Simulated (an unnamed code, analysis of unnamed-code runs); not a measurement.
# A hop of H in CdP2 (Pna2_1), charge 0

Wanted: path and barrier of a jump of H in CdP2 (Pna2_1) at charge 0. The case: H_i hop between interstitial places, in a cell of 72 host atoms with 1 H put in.

Calculated with the unnamed code; plane-wave PAW DFT, PBEsol; nudged elastic band between two relaxed defect structures.

### 1. Starting point

The cell holds 73 atoms: 24 Cd, 48 P and 1 H. Its edges and angles: a = 11.234 Å, b = 11.234 Å, c = 15.470 Å, α = 90.0°, β = 90.0°, γ = 122.7°. It derives from CdP2 (space group Pna2_1). Nearest the centre at fractional (0.974, 0.224, 0.340): Cd30 at 1.60 Å, P19 at 1.92 Å, H73 at 2.04 Å, P46 at 2.73 Å, Cd3 at 2.76 Å, P10 at 3.25 Å, P13 at 3.36 Å, P36 at 3.44 Å.

The cell's shortest repeat is 10.8 Å.

### 2. Relaxation of the start point, charge 0

A barrier is counted from a minimum, so both ends are relaxed first. Small random displacements break the symmetry of the ideal sites, so that the defect can distort if it gains by it. The cell holds an odd number of electrons, so the run is spin-polarised with the moment held at 1 μB.

Contents of q0_M1.start/input.yaml:

```yaml
crystal:
  lattice:
    - [9.85872905, 5.38505584, 0.0]
    - [-9.85872905, 5.38505584, 0.0]
    - [0.0, 0.0, 15.46973576]
  atoms:
    - { symbol: Cd, position: [0.37345677, 0.02584606, 0.08246477] }
    - { symbol: Cd, position: [0.87345677, 0.52584606, 0.08246477] }
    - { symbol: Cd, position: [0.12654323, 0.47415394, 0.24913144] }
    - { symbol: Cd, position: [0.62654323, 0.97415394, 0.24913144] }
    - { symbol: Cd, position: [0.47415394, 0.62654323, 0.08246477] }
    - { symbol: Cd, position: [0.97415394, 0.12654323, 0.08246477] }
    - { symbol: Cd, position: [0.02584606, 0.87345677, 0.24913144] }
    - { symbol: Cd, position: [0.52584606, 0.37345677, 0.24913144] }
    - { symbol: P, position: [0.36766131, 0.86131821, 0.19911451] }
    - { symbol: P, position: [0.86766131, 0.36131821, 0.19911451] }
    - { symbol: P, position: [0.13233869, 0.63868179, 0.03244785] }
    - { symbol: P, position: [0.63233869, 0.13868179, 0.03244785] }
    - { symbol: P, position: [0.13868179, 0.13233869, 0.19911451] }
    - { symbol: P, position: [0.63868179, 0.63233869, 0.19911451] }
    - { symbol: P, position: [0.36131821, 0.36766131, 0.03244785] }
    - { symbol: P, position: [0.86131821, 0.86766131, 0.03244785] }
    - { symbol: P, position: [0.34095011, 0.21968677, 0.13418772] }
    - { symbol: P, position: [0.84095011, 0.71968677, 0.13418772] }
    - { symbol: P, position: [0.15904989, 0.28031323, 0.30085438] }
    - { symbol: P, position: [0.65904989, 0.78031323, 0.30085438] }
    - { symbol: P, position: [0.28031323, 0.65904989, 0.13418772] }
    - { symbol: P, position: [0.78031323, 0.15904989, 0.13418772] }
    - { symbol: P, position: [0.21968677, 0.84095011, 0.30085438] }
    - { symbol: P, position: [0.71968677, 0.34095011, 0.30085438] }
    - { symbol: Cd, position: [0.37345677, 0.02584606, 0.4157981] }
    - { symbol: Cd, position: [0.87345677, 0.52584606, 0.4157981] }
    - { symbol: Cd, position: [0.12654323, 0.47415394, 0.58246477] }
    - { symbol: Cd, position: [0.62654323, 0.97415394, 0.58246477] }
    - { symbol: Cd, position: [0.47415394, 0.62654323, 0.4157981] }
    - { symbol: Cd, position: [0.97415394, 0.12654323, 0.4157981] }
    - { symbol: Cd, position: [0.02584606, 0.87345677, 0.58246477] }
    - { symbol: Cd, position: [0.52584606, 0.37345677, 0.58246477] }
    - { symbol: P, position: [0.36766131, 0.86131821, 0.53244785] }
    - { symbol: P, position: [0.86766131, 0.36131821, 0.53244785] }
    - { symbol: P, position: [0.13233869, 0.63868179, 0.36578118] }
    - { symbol: P, position: [0.63233869, 0.13868179, 0.36578118] }
    - { symbol: P, position: [0.13868179, 0.13233869, 0.53244785] }
    - { symbol: P, position: [0.63868179, 0.63233869, 0.53244785] }
    - { symbol: P, position: [0.36131821, 0.36766131, 0.36578118] }
    - { symbol: P, position: [0.86131821, 0.86766131, 0.36578118] }
    - { symbol: P, position: [0.34095011, 0.21968677, 0.46752105] }
    - { symbol: P, position: [0.84095011, 0.71968677, 0.46752105] }
    - { symbol: P, position: [0.15904989, 0.28031323, 0.63418772] }
    - { symbol: P, position: [0.65904989, 0.78031323, 0.63418772] }
    - { symbol: P, position: [0.28031323, 0.65904989, 0.46752105] }
    - { symbol: P, position: [0.78031323, 0.15904989, 0.46752105] }
    - { symbol: P, position: [0.21968677, 0.84095011, 0.63418772] }
    - { symbol: P, position: [0.71968677, 0.34095011, 0.63418772] }
    - { symbol: Cd, position: [0.37345677, 0.02584606, 0.74913144] }
    - { symbol: Cd, position: [0.87345677, 0.52584606, 0.74913144] }
    - { symbol: Cd, position: [0.12654323, 0.47415394, 0.9157981] }
    - { symbol: Cd, position: [0.62654323, 0.97415394, 0.9157981] }
    - { symbol: Cd, position: [0.47415394, 0.62654323, 0.74913144] }
    - { symbol: Cd, position: [0.97415394, 0.12654323, 0.74913144] }
    - { symbol: Cd, position: [0.02584606, 0.87345677, 0.9157981] }
    - { symbol: Cd, position: [0.52584606, 0.37345677, 0.9157981] }
    - { symbol: P, position: [0.36766131, 0.86131821, 0.86578118] }
    - { symbol: P, position: [0.86766131, 0.36131821, 0.86578118] }
    - { symbol: P, position: [0.13233869, 0.63868179, 0.69911451] }
    - { symbol: P, position: [0.63233869, 0.13868179, 0.69911451] }
    - { symbol: P, position: [0.13868179, 0.13233869, 0.86578118] }
    - { symbol: P, position: [0.63868179, 0.63233869, 0.86578118] }
    - { symbol: P, position: [0.36131821, 0.36766131, 0.69911451] }
    - { symbol: P, position: [0.86131821, 0.86766131, 0.69911451] }
    - { symbol: P, position: [0.34095011, 0.21968677, 0.80085438] }
    - { symbol: P, position: [0.84095011, 0.71968677, 0.80085438] }
    - { symbol: P, position: [0.15904989, 0.28031323, 0.96752105] }
    - { symbol: P, position: [0.65904989, 0.78031323, 0.96752105] }
    - { symbol: P, position: [0.28031323, 0.65904989, 0.80085438] }
    - { symbol: P, position: [0.78031323, 0.15904989, 0.80085438] }
    - { symbol: P, position: [0.21968677, 0.84095011, 0.96752105] }
    - { symbol: P, position: [0.71968677, 0.34095011, 0.96752105] }
    - { symbol: H, position: [0.891448, 0.056643, 0.256753] }
basis:
  ecutwfc: 420
  xc_grid: 2
hamiltonian:
  xc: pbesol
kpoints:
  mp_grid: { grid: [1, 1, 1], shift: [0.25, 0.25, 0.25] }
magnetization:
  spin_polarized: true
  initial_magnetization: 1
  spin_locking: { lock_magnetization: hard }
scf:
  occupations: { method: fixed }
  max_iter: 120
output:
  forces: true
relax:
  f_tol: 0.02
  max_steps: 70
  random_displacement: { amplitude: 0.03, seed: 922 }
```

Launch:

```console
$ dft run input.yaml --threads 32 --pin off --max-ram 84787MiB --backend cuda --events-out ev --progress --plain --runs-dir out --max-vram 78GiB
```

The program printed:

```text
[...]
Engine: dft, aarch64-unknown-linux-gnu
[...]
Pseudopotential: Cd, paw, valence charge 20, recommended cutoff 420 eV (normal), Cd.paw
Pseudopotential: P, paw, valence charge 5, recommended cutoff 420 eV (normal), P.paw
Pseudopotential: H, paw, valence charge 1, recommended cutoff 420 eV (normal), H.paw
Functional definition: PBEsol
[...]
Crystal: 73 atoms, lattice volume = 1642.571 Å³
Basis set: ecut = 420 eV, 32099 PW (Γ), exchange–correlation on 160×160×216 points (8 copies of the dense FFT grid, shifted against one another)
Bands: 434, of which v1, the nominal top of the filled ones, is band 361 counted from 1 (360 counted from 0)
[...]
k-points: 1
[...]
SCF iter   2: F=—  HF=-231967.508653 eV  |F-HF|=—  |Δ(HF+E_count)|=    7.88e0  Δρ=1.46e-2 (↑1.46e-2 ↓1.41e-2)  dr2=2.02e1  dr2_m=3.71e-2  M=1.000 μB ∫|m|=1.021 μB  β_m=0.58  ethr=3.10e-3  ⟨swp⟩=2.0  H [...]
[...]
SCF iter  10: F=-231962.069839 eV  HF=-231962.069839 eV  |F-HF|=1.15e-7  |Δ(HF+E_count)|=   8.17e-7  Δρ=1.70e-6 (↑1.57e-6 ↓1.70e-6)  dr2=2.41e-7  dr2_m=6.90e-9  M=1.000 μB ∫|m|=1.114 μB  ethr=1.51e-10 [...]
SCF 1 converged in 10 iterations: F = -231962.069839 eV  dr2 = 2.41e-7
[...]
relax step   1: F+E_penalty+E_count = -231962.06983889 eV  Δ(F+E_penalty+E_count) = +0.000e0 eV  max|allowed force component| = 6.495e-1 eV/Å  Δτ_max = 0.0000 Å  (10 SCF iters, dr2 threshold 1.00e-5 e [...]
[...]
SCF iter   1: F=—  HF=-231962.426073 eV  |F-HF|=—  |Δ(HF+E_count)|=         —  Δρ=1.64e-3 (↑1.64e-3 ↓1.44e-3)  dr2=1.03e-1  dr2_m=9.45e-3  M=1.000 μB ∫|m|=1.116 μB  β_m=0.30  ethr=1.32e-5  ⟨swp⟩=3.0   [...]
[...]
SCF 2 converged in 6 iterations: F = -231962.451287 eV  dr2 = 2.76e-6
[...]
SCF 9 converged in 6 iterations: F = -231962.725652 eV  dr2 = 2.70e-8
[...]
SCF converged after 6 iterations
[...]
```

Wall time 9.3 s (1 × NVIDIA GB200 with 32 threads of Arm Neoverse V2, shared host); peak memory 1.6 GiB; 35 s of CPU time.

Relaxation path:

| step | energy less that of the first step (eV) | largest force component (eV/Å) |
| --- | --- | --- |
| 1 | 0.0000 | 0.6495 |
| 2 | -0.3814 | 0.2587 |
| 3 | -0.4234 | 0.2469 |
| 4 | -0.5351 | 0.2013 |
| 5 | -0.6144 | 0.1303 |
| 6 | -0.6477 | 0.1202 |
| 7 | -0.6275 | 0.1720 |
| 8 | -0.6555 | 0.0295 |
| 9 | -0.6558 | 0.0157 |

Relaxation step 7 was tried and not accepted.

The atoms that moved most (Å, from the sites as typed, ahead of the random displacement):

| atom | dx | dy | dz | length |
| --- | --- | --- | --- | --- |
| H73 | -0.631 | -0.106 | 0.581 | 0.864 |
| Cd30 | -0.080 | -0.069 | -0.212 | 0.237 |
| Cd4 | 0.143 | 0.167 | 0.071 | 0.231 |
| P37 | -0.078 | -0.052 | -0.103 | 0.139 |
| P9 | 0.090 | 0.075 | 0.031 | 0.121 |
| P20 | 0.083 | -0.072 | 0.016 | 0.111 |
| P40 | 0.079 | -0.055 | 0.012 | 0.097 |
| P19 | 0.037 | 0.064 | -0.035 | 0.082 |

Neighbours of H73 at the end:

| atom | distance (Å) |
| --- | --- |
| Cd30 | 1.994 |
| Cd4 | 1.999 |
| P40 | 2.775 |
| P22 | 2.926 |
| P20 | 2.941 |
| P19 | 3.024 |
| P46 | 3.098 |
| P36 | 3.103 |

This step gave:

```
free energy                                                                                       : -231962.7257 eV
total moment                                                                                      : 1 μB
integral of the absolute spin density                                                             : 1.099 μB
spin contamination                                                                                : 0.002367
r.m.s. move of the farther half of the atoms                                                      : 0.03254 Å
largest move from the ideal geometry of this structure, a common shift of the far atoms taken out : 0.8682 Å
```

The relaxation gained 0.656 eV and ended with a largest force component of 0.016 eV/Å.

### 3. Relaxation of the end point, charge 0

The end point is relaxed in the same cell and settings, so that the two energies compare. Atoms more than 3.2 Å from the middle of the hop start where the first relaxation left them, the nearer ones on or close to their ideal places, with small random displacements.

Contents of q0_M1.end/input.yaml:

```yaml
crystal:
  lattice:
    - [9.85872905, 5.38505584, 0.0]
    - [-9.85872905, 5.38505584, 0.0]
    - [0.0, 0.0, 15.46973576]
  atoms:
    - { symbol: Cd, position: [0.37718556, 0.02489667, 0.08428659] }
    - { symbol: Cd, position: [0.87616661, 0.52770622, 0.08244256] }
    - { symbol: Cd, position: [0.12654323, 0.47415394, 0.24913144] }
    - { symbol: Cd, position: [0.64894261, 0.98263171, 0.25405922] }
[... 5 atom lines left out ...]
    - { symbol: P, position: [0.86978383, 0.3622929, 0.19868656] }
[... 2 atom lines left out ...]
    - { symbol: P, position: [0.1397339, 0.13218373, 0.19850902] }
[... 5 atom lines left out ...]
    - { symbol: P, position: [0.15904989, 0.28031323, 0.30085438] }
[... 2 atom lines left out ...]
    - { symbol: P, position: [0.78093095, 0.16162827, 0.1318769] }
[... 1 atom line left out ...]
    - { symbol: P, position: [0.72164393, 0.34104219, 0.30111252] }
[... 5 atom lines left out ...]
    - { symbol: Cd, position: [0.97415394, 0.12654323, 0.4157981] }
[... 5 atom lines left out ...]
    - { symbol: P, position: [0.62992161, 0.13981908, 0.36757947] }
[... 3 atom lines left out ...]
    - { symbol: P, position: [0.85984555, 0.85880487, 0.36687801] }
[... 5 atom lines left out ...]
    - { symbol: P, position: [0.78031323, 0.15904989, 0.46752105] }
[... 26 atom lines left out ...]
    - { symbol: H, position: [1.0566, 0.3914, 0.4234] }
basis:
  ecutwfc: 420
  xc_grid: 2
hamiltonian:
  xc: pbesol
kpoints:
  mp_grid: { grid: [1, 1, 1], shift: [0.25, 0.25, 0.25] }
magnetization:
  spin_polarized: true
  initial_magnetization: 1
  spin_locking: { lock_magnetization: hard }
scf:
  occupations: { method: fixed }
  max_iter: 120
output:
  forces: true
relax:
  f_tol: 0.02
  max_steps: 70
  random_displacement: { amplitude: 0.01, seed: 922 }
```

The program printed:

```text
[...]
Crystal: 73 atoms, lattice volume = 1642.571 Å³
Basis set: ecut = 420 eV, 32099 PW (Γ), exchange–correlation on 160×160×216 points (8 copies of the dense FFT grid, shifted against one another)
Bands: 434, of which v1, the nominal top of the filled ones, is band 361 counted from 1 (360 counted from 0)
[...]
k-points: 1
[...]
SCF iter   2: F=—  HF=-231967.593276 eV  |F-HF|=—  |Δ(HF+E_count)|=    7.82e0  Δρ=1.45e-2 (↑1.45e-2 ↓1.41e-2)  dr2=2.01e1  dr2_m=3.74e-2  M=1.000 μB ∫|m|=1.022 μB  β_m=0.59  ethr=3.10e-3  ⟨swp⟩=2.0  H [...]
[...]
SCF iter  10: F=-231962.181370 eV  HF=-231962.181370 eV  |F-HF|=8.89e-8  |Δ(HF+E_count)|=   7.80e-7  Δρ=1.60e-6 (↑1.45e-6 ↓1.60e-6)  dr2=2.05e-7  dr2_m=5.40e-9  M=1.000 μB ∫|m|=1.114 μB  ethr=1.41e-10 [...]
SCF 1 converged in 10 iterations: F = -231962.181370 eV  dr2 = 2.05e-7
[...]
relax step   1: F+E_penalty+E_count = -231962.18137037 eV  Δ(F+E_penalty+E_count) = +0.000e0 eV  max|allowed force component| = 1.032e0 eV/Å  Δτ_max = 0.0000 Å  (10 SCF iters, dr2 threshold 1.00e-5 eV [...]
[...]
SCF 2 converged in 6 iterations: F = -231962.467985 eV  dr2 = 7.60e-6
[...]
SCF 9 converged in 6 iterations: F = -231962.725859 eV  dr2 = 2.25e-8
[...]
SCF converged after 6 iterations
[...]
```

Run time: 9 s. Hardware: 1 × NVIDIA GB200 with 32 threads; peak memory 1.7 GiB; 34 s of CPU time.

Step by step:

| step | energy less that of the first step (eV) | largest force component (eV/Å) |
| --- | --- | --- |
| 1 | 0.0000 | 1.0316 |
| 2 | -0.2866 | 0.2844 |
| 3 | -0.3867 | 0.2062 |
| 4 | -0.4685 | 0.1854 |
| 5 | -0.5245 | 0.1269 |
| 6 | -0.5360 | 0.1005 |
| 7 | -0.5338 | 0.1229 |
| 8 | -0.5438 | 0.0345 |
| 9 | -0.5445 | 0.0102 |

Relaxation step 7 was tried and not accepted.

The atoms that moved most (Å, from the sites as typed, ahead of the random displacement):

| atom | dx | dy | dz | length |
| --- | --- | --- | --- | --- |
| H73 | 0.626 | -0.094 | 0.580 | 0.858 |
| Cd4 | -0.153 | -0.181 | -0.093 | 0.254 |
| Cd27 | 0.102 | -0.059 | -0.224 | 0.253 |
| Cd30 | -0.144 | 0.174 | 0.073 | 0.238 |
| P40 | -0.159 | 0.134 | 0.015 | 0.209 |
| P37 | 0.117 | 0.047 | 0.120 | 0.175 |
| P59 | 0.105 | -0.054 | -0.104 | 0.157 |
| P9 | -0.108 | -0.075 | -0.056 | 0.143 |

Neighbours of H73 at the end:

| atom | distance (Å) |
| --- | --- |
| Cd27 | 1.987 |
| Cd30 | 2.004 |
| P34 | 2.773 |
| P19 | 2.931 |
| P46 | 2.951 |
| P45 | 3.007 |
| P43 | 3.104 |
| P37 | 3.115 |

Read from the output:

- free energy: -231962.7259 eV
- total moment: 1 μB
- integral of the absolute spin density: 1.099 μB
- spin contamination: 0.002350
- r.m.s. move of the farther half of the atoms: 0.03620 Å
- largest move from the ideal geometry of this structure, a common shift of the far atoms taken out: 0.8598 Å

The relaxation gained 0.544 eV and ended with a largest force component of 0.010 eV/Å. The end lies within 1 meV of the start.

[end of part 1 of 3]

[Logs are printed without paths, hosts, clocks, repeated set-up lines and the standing remarks that a program may print on its own settings, such as how far it seeks lower states.]

[Hosts, paths, dates, database ids (printed as entryN), source tags and the programs' standing remarks are cut or masked in the printed files.]
